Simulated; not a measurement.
# V_Cl in KCl (Fm-3m), charge −1, part 2 of 2

How does the lattice of KCl (Fm-3m) respond to V_Cl at charge −1, and which states lie at the filling edge? The model is a cell of 54 host atoms with 1 Cl taken out.

Plane-wave PAW DFT, PBEsol; relaxation and single points of a defect supercell at fixed charge in a uniform background.

So far: Starting point; Relaxing the atoms, PBEsol.

## 3. Levels and charges at this geometry

Level of this step: plane-wave PAW DFT, PBEsol; single point of a charged defect supercell on the structure relaxed with PBEsol.

Defect states can disperse in a cell of this size, so the energy is taken again at a 2×2×2 shifted mesh, on the relaxed structure. This run also reports how far each state near the gap is spread.

The sampling is now a 2×2×2 shifted mesh.

File qm1.point/input.yaml:

```yaml
crystal:
  checkpoint: "../qm1.relax.run"
  host: checkpoint
total_charge: -1
basis:
  ecutwfc: 420
  xc_grid: 2
hamiltonian:
  xc: pbesol
kpoints:
  mp_grid: { grid: [2, 2, 2], shift: [0.5, 0.5, 0.5] }
scf:
  occupations: { method: fermi_dirac, width: 0.01 }
  max_iter: 60
output:
  forces: true
  eigenvalues: true
  charged_corrections:
    epsilon: 2.38
    static_epsilon: 5.25
    defect_position: [0.5, 0.5, 0.5]
  eigenstates: { localisation: true }
  populations: true
  band_densities: [{ bands: [v1, v1] }, { bands: [c1, c1] }]
  write_density: true
  write_potential: true
  volumetric_format: npy
checkpoint:
  read: "../qm1.relax.run"
  write: "../qm1.point.run"
  compress: false
  write_wavefunctions: false
  write_every: 100000
```

Command:

```
$ dft run input.yaml --threads 4 --pin off --max-ram 14131MiB --backend cpu --events-out ev --progress --plain --runs-dir out
```

Numbers of over 12 decimals in the logs are rounded to 6 here.

Log:

```text
[...]
crystal.checkpoint: the structure is that of <dir>, a `relax` run, at its step 4: its result, under pbesol at a charge of -1 e; 53 atoms read, 0 with a starting moment; crystal.structure_sha256 for this input is
[...]
Crystal: 53 atoms, lattice volume = 1642.389 Å³
Basis set: ecut = 420 eV, 32143 PW (Γ), exchange–correlation on 180×180×180 points (8 copies of the dense FFT grid, shifted against one another)
Bands: 266, of which v1, the nominal top of the filled ones, is band 213 counted from 1 (212 counted from 0)
Symmetry: 1 space group operations
[...]
k-points: 4 of 8 (time reversal used)
[...]
SCF iter   7: F=-68608.997371 eV  HF=-68608.997371 eV  |F-HF|=2.39e-9  |Δ(HF+E_count)|=   8.95e-9  Δρ=4.21e-7  dr2=1.18e-8  ethr=2.35e-11  ⟨swp⟩=8.0  Hψ=5548  notcnv=0
SCF 1 converged in 7 iterations: F = -68608.997371 eV  dr2 = 1.18e-8
[...]
SCF converged after 7 iterations
Free energy (F): -68608.997371 eV
[...]
Internal energy: -68608.997371 eV  (E = F + TS)
E sigma→0 (E₀):  -68608.997371 eV
Fermi energy:    6.135532 eV
[...]
--- Forces (eV/Å), atoms counted from 1 ---
  atom   1  K     -0.00122842    -0.00257064    -0.00347772
  atom   2  Cl    -0.00258567     0.00146002     0.00338274
  [... 25 atoms left out ...]
  atom  28  K     -0.00080873    -0.00069003     0.05886772
  atom  29  Cl     0.02471238     0.02585798    -0.00472370
  [... 2 atoms left out ...]
  atom  32  K      0.00008996     0.05886565    -0.00133329
  atom  33  Cl     0.03044625    -0.00412355     0.02679619
  atom  34  K     -0.05754046     0.00118672    -0.00037490
  [... 4 atoms left out ...]
  atom  39  Cl    -0.02921920     0.03198079    -0.00151908
  [... 4 atoms left out ...]
  atom  44  K      0.05852896    -0.00013277    -0.00249719
  atom  45  Cl    -0.00428140     0.02665603     0.02900805
  atom  46  K      0.00004860    -0.05710380     0.00186268
  [... 3 atoms left out ...]
  atom  50  K     -0.00043183     0.00024377    -0.05821637
  [... 3 atoms left out ...]
  max |Σ_I F_I| component: 6.62e-7 eV/Å
--- Charged-cell corrections in eV (Makov–Payne, q = -1.000 e, ε = 2.380 of the electrons, 5.250 with the ions) ---
[...]
E_corr1          = +0.740558  (monopole, q²α_M/2εL)
  F Makov-Payne    = n/a  (the rows are of the electrons' constant alone; dft place-levels tells what screens the charge)
[...]
--- Band table (eV) ---
[...]
[... further k-points left out ...]
--- Löwdin populations: 53 sites ---
  site symbol       q [e]
     0      K      8.2537
     1     Cl      7.7033
  [... 25 atoms left out ...]
    27      K      8.4298
    28     Cl      7.7100
  [... 2 atoms left out ...]
    31      K      8.4294
    32     Cl      7.7100
    33      K      8.4297
  [... 4 atoms left out ...]
    38     Cl      7.7101
  [... 4 atoms left out ...]
    43      K      8.4299
    44     Cl      7.7100
    45      K      8.4297
  [... 3 atoms left out ...]
    49      K      8.4289
  [... 3 atoms left out ...]
  spilling = 0.004152 (of n_electrons = 426.000000)
--- Band densities, each state counted as filled ---
  window                                       electrons  max residual (eV)  cut levels
  bands: [v1, v1]                               2.000000             1.2e-9           0
  bands: [c1, c1]                               2.000000             2.5e-4           0
```

Run time: 2.9 min. Hardware: 4 threads of Arm Neoverse V1, shared host; peak memory 7 GiB; 11 min of CPU time.

Reading the cycles: dr2 is the Hartree energy of the density residual (eV), the measure of convergence; HF is the Harris–Foulkes estimate of the energy, which meets the free energy F at convergence.

Under PBEsol at a 2×2×2 shifted mesh the largest force component on this structure is 0.06 eV/Å.

From eigenstates.tsv, first k-point; energies on the run's zero. The participation number counts the atoms that a state is spread over, of 53; bands count from 0.

```tsv
spin	band	energy (eV)	occupation	participation	largest share on	share
both	207	0.636	2.00	12.1	Cl10	0.14
both	208	0.639	2.00	14.2	Cl43	0.11
both	209	0.689	2.00	26.5	Cl16	0.05
both	210	0.755	2.00	26.8	Cl22	0.05
both	211	0.755	2.00	26.7	Cl10	0.05
both	212	5.622	2.00	17.3	K28	0.09
both	213	6.472	0.00	34.7	K28	0.06
both	214	7.170	0.00	48.0	K34	0.03
both	215	7.400	0.00	29.2	K28	0.07
both	216	7.401	0.00	29.4	K34	0.08
both	217	7.423	0.00	51.4	K1	0.03
```

Under PBEsol at the first k-point of a 2×2×2 shifted mesh, the highest filled state is spread over 17 of 53 atoms, and the lowest empty one, 0.85 eV above it, is spread over 35 of 53 atoms.

Löwdin populations of the atoms near the centre, and their excess over far atoms of the same element, which can also hold differences between inequivalent host sites (the log counts sites from 0):

```tsv
atom	distance from the centre (Å)	electrons	excess
K34	3.08	8.430	0.180
K46	3.08	8.430	0.180
K50	3.09	8.429	0.179
K44	3.09	8.430	0.180
K28	3.09	8.430	0.180
K32	3.09	8.429	0.179
Cl45	4.46	7.710	0.006
Cl33	4.46	7.710	0.006
```

Smooth density of the highest filled band in the ac plane at fractional y = 0.500, through the centre, with atoms of Cl within 0.45 Å of it.

Values in units of 1e-2 Å⁻³, 13 rows by 16 columns, each cell a mean:
```
0.1 0.1 0.0 0.0 0.0 0.0 0.0 0.1 0.1 0.1 0.0 0.0 0.0 0.0 0.0 0.1
0.1 0.1 0.1 0.1 0.0 0.1 0.0 0.2 0.1 0.1 0.0 0.0 0.0 0.1 0.0 0.0
0.0 0.0 0.3 0.6 0.0 0.2 0.1 0.3 0.5 0.1 0.0 0.0 0.0 0.1 0.0 0.0
0.0 0.0 0.0 0.1 0.2 0.6 0.7 0.5 0.2 0.1 0.0 0.0 0.0 0.0 0.0 0.0
0.0 0.0 0.1 0.2 0.6 1.4 2.0 2.0 1.4 0.6 0.2 0.1 0.0 0.0 0.0 0.0
0.1 0.0 0.2 0.1 0.6 1.7 2.9 3.3 3.0 1.9 0.8 0.1 0.2 0.1 0.1 0.1
0.1 0.1 0.2 0.5 0.2 1.2 2.6 3.5 3.6 3.0 1.7 0.5 0.3 0.4 0.1 0.1
0.1 0.1 0.0 0.1 0.0 0.4 1.4 2.5 3.1 2.9 2.0 0.9 0.2 0.1 0.0 0.1
0.0 0.0 0.0 0.0 0.0 0.1 0.4 0.9 1.6 1.8 1.4 0.7 0.3 0.1 0.0 0.0
0.0 0.0 0.0 0.0 0.0 0.0 0.0 0.1 0.3 0.5 0.5 0.2 0.1 0.1 0.0 0.0
0.0 0.0 0.1 0.0 0.0 0.0 0.0 0.3 0.5 0.1 0.1 0.1 0.4 0.4 0.0 0.0
0.0 0.0 0.0 0.0 0.0 0.0 0.1 0.1 0.1 0.0 0.0 0.0 0.0 0.1 0.1 0.1
0.1 0.0 0.0 0.0 0.0 0.0 0.1 0.1 0.1 0.1 0.0 0.0 0.0 0.0 0.1 0.1
```
Columns run along a (13.2 Å), rows up along c (13.2 Å). Atoms in or near the plane, at fractional coordinates: Cl at (0.17, 0.17), Cl at (0.16, 0.50), Cl at (0.16, 0.84), Cl at (0.50, 0.16), Cl at (0.50, 0.84), Cl at (0.84, 0.16), Cl at (0.84, 0.50), Cl at (0.83, 0.83).

Smooth density of the lowest empty band in the ac plane at fractional y = 0.500, through the centre, with atoms of Cl within 0.45 Å of it.

Ten steps, logarithmic in the rise over the least value, from '0' (0.10 × 1e-3 Å⁻³) to '9' (8.26 × 1e-3 Å⁻³), each cell a mean:
```
6555555666655543223344555555455666666
6533433456655421344234555542122356666
6436887435555423788743455530478633566
6535887752455532687873345542477884356
6653577751355543366664245554257787245
6665434420456655321332234555433554135
5666554334566776654211234455554322345
5555555556677888776543333445555555555
5444445556778889988775433333444555555
4311333345678999999987654322223334454
3225776324678899999998875420356753344
3226886631467899999999987641256786323
3323687640146789999999988754147788413
4443345531024578899999998765423565313
4555443322223456788999998876554332234
5555555544443334567888888776655555555
5544455555544332345677777766555555555
5431123455554431001355666654222355666
5414676334555432454313555541156534566
6534887752455433676762345542477775356
6653588872255542588885245554357898435
6665435651245554246774135565534677435
6666654323455554432221245566655333445
6666666555555554433333445556666655556
```
Columns run along a (13.2 Å), rows up along c (13.2 Å). Atoms in or near the plane, at fractional coordinates: Cl at (0.17, 0.17), Cl at (0.16, 0.50), Cl at (0.16, 0.84), Cl at (0.50, 0.16), Cl at (0.50, 0.84), Cl at (0.84, 0.16), Cl at (0.84, 0.50), Cl at (0.83, 0.83).

Electrostatic potential energy in the ac plane at fractional y = 0.500, through the centre, with atoms of Cl within 0.45 Å of it. With pseudopotentials it is smooth inside the atoms' cores, unlike the true potential.

Values in eV, 13 rows by 16 columns, each cell a mean:
```
  7   6   6   7   6   7   7   6   7   7   7   7   6   7   7   7
  7  -6 -31  -5   7   7   4 -27 -18   6   7   6 -16 -24   2   7
  7   3 -25 -24   5   7   7 -12 -32  -1   7   7  -3 -33 -14   7
  6   7   6   5   7   7   7   7   5   6   7   6   7   5   5   7
  7   7   7   7   7   7   8   8   7   7   7   7   7   7   7   7
  7  -2 -12   4   7   7   8   9   8   7   7   7  -6 -10   6   7
  7  -2 -39 -25   6   7   8   9   9   9   8   7 -10 -42 -15   7
  7   7   1  -4   6   7   7   8   9   9   8   7   7  -1  -1   7
  7   7   7   7   7   7   7   7   7   7   7   7   7   7   7   7
  7   4   1   6   6   7   6   2   6   7   7   7   3   4   7   6
  7  -4 -39 -17   6   7   4 -32 -28   4   7   7 -16 -37  -6   7
  7   6 -10 -17   5   7   7  -4 -23   0   7   7   4 -18 -11   7
  7   7   7   7   7   7   7   7   7   7   7   6   7   7   7   7
```
Columns run along a (13.2 Å; values clipped at the 3rd and 97th percentile), rows up along c (13.2 Å). Atoms in or near the plane, at fractional coordinates: Cl at (0.17, 0.17), Cl at (0.16, 0.50), Cl at (0.16, 0.84), Cl at (0.50, 0.16), Cl at (0.50, 0.84), Cl at (0.84, 0.16), Cl at (0.84, 0.50), Cl at (0.83, 0.83).

From the caveats of place-levels on the PBEsol run of this state at a 2×2×2 shifted mesh, each cut to its opening words:

- charge −1: it parts from the run at its places by a charge that spreads by about 2 Å along one vector (1.9 Å or more is wide), by its potential at epsilon 2.38, taken for [...]
- charge −1: a band-filling correction moves a carrier to the host's band edge, which changes its energy by -0.100 eV
- charge −1: its alignment with the host at atomic sites is doubtful: the cell is too small to show whether the defect's potential has decayed: take a larger one

## 4. Results

```json
{"charge": "−1", "total moment": "none, the run has no spin polarisation", "energy gained in the first finished relaxation of this state as set up": "0.15 eV, from the randomly displaced start", "largest displacement from the ideal sites": "0.05 Å", "atoms nearest to the centre": "K 3.08, K 3.08, K 3.09, K 3.09, K 3.09, K 3.09 Å", "highest filled state at the first k-point": "spread over 17 of 53 atoms", "lowest empty state at the first k-point": "0.85 eV above it, spread over 35 of 53 atoms"}
```

At charge −1 the cell relaxes by 0.15 eV from its start (a figure that depends in part on that start) in its first finished relaxation; after the last one (PBEsol) atoms stand up to 0.05 Å from the ideal sites; at the first k-point the highest filled state is spread over 17 of 53 atoms and the lowest empty one lies 0.85 eV above it. place-levels (PBEsol) holds charge −1 at 0 μB (lowest) and 2 μB (0.56 eV over the lowest), and puts (0/−1) at 5.19 eV (with band filling) above the valence top, with a gap of 5.10 eV. The energy fell by 0.154 eV from the randomly displaced start; against the sites as typed, Cl22 ends farthest off, by 0.05 Å, once the mean shift is taken out. Against a neutral run at the same places, place-levels reads the difference in charge as wide (2.02 Å where it is widest against the cell, wide from 1.87 Å); the carrier so read can be that of either run. Under PBEsol at a 2×2×2 shifted mesh, the place-levels run that reads this state adds a band-filling term of -0.10 eV, which it does where it finds carriers beyond a band edge of the host. Limits: PBEsol makes the gap too small and tends to spread out bound carriers.

[Logs are printed without paths, hosts, clocks, repeated set-up lines and the standing remarks that a program may print on its own settings, such as how far it seeks lower states.]

[Hosts, paths, dates, database ids (printed as entryN), source tags and the programs' standing remarks are cut or masked in the printed files.]

[A defect's name tells the site on which it was built; relaxed atoms can leave that site.]

[For some hosts the program warned that the k-mesh of the response run may be too coarse for force constants and the static dielectric constant; such warnings are not shown here.]
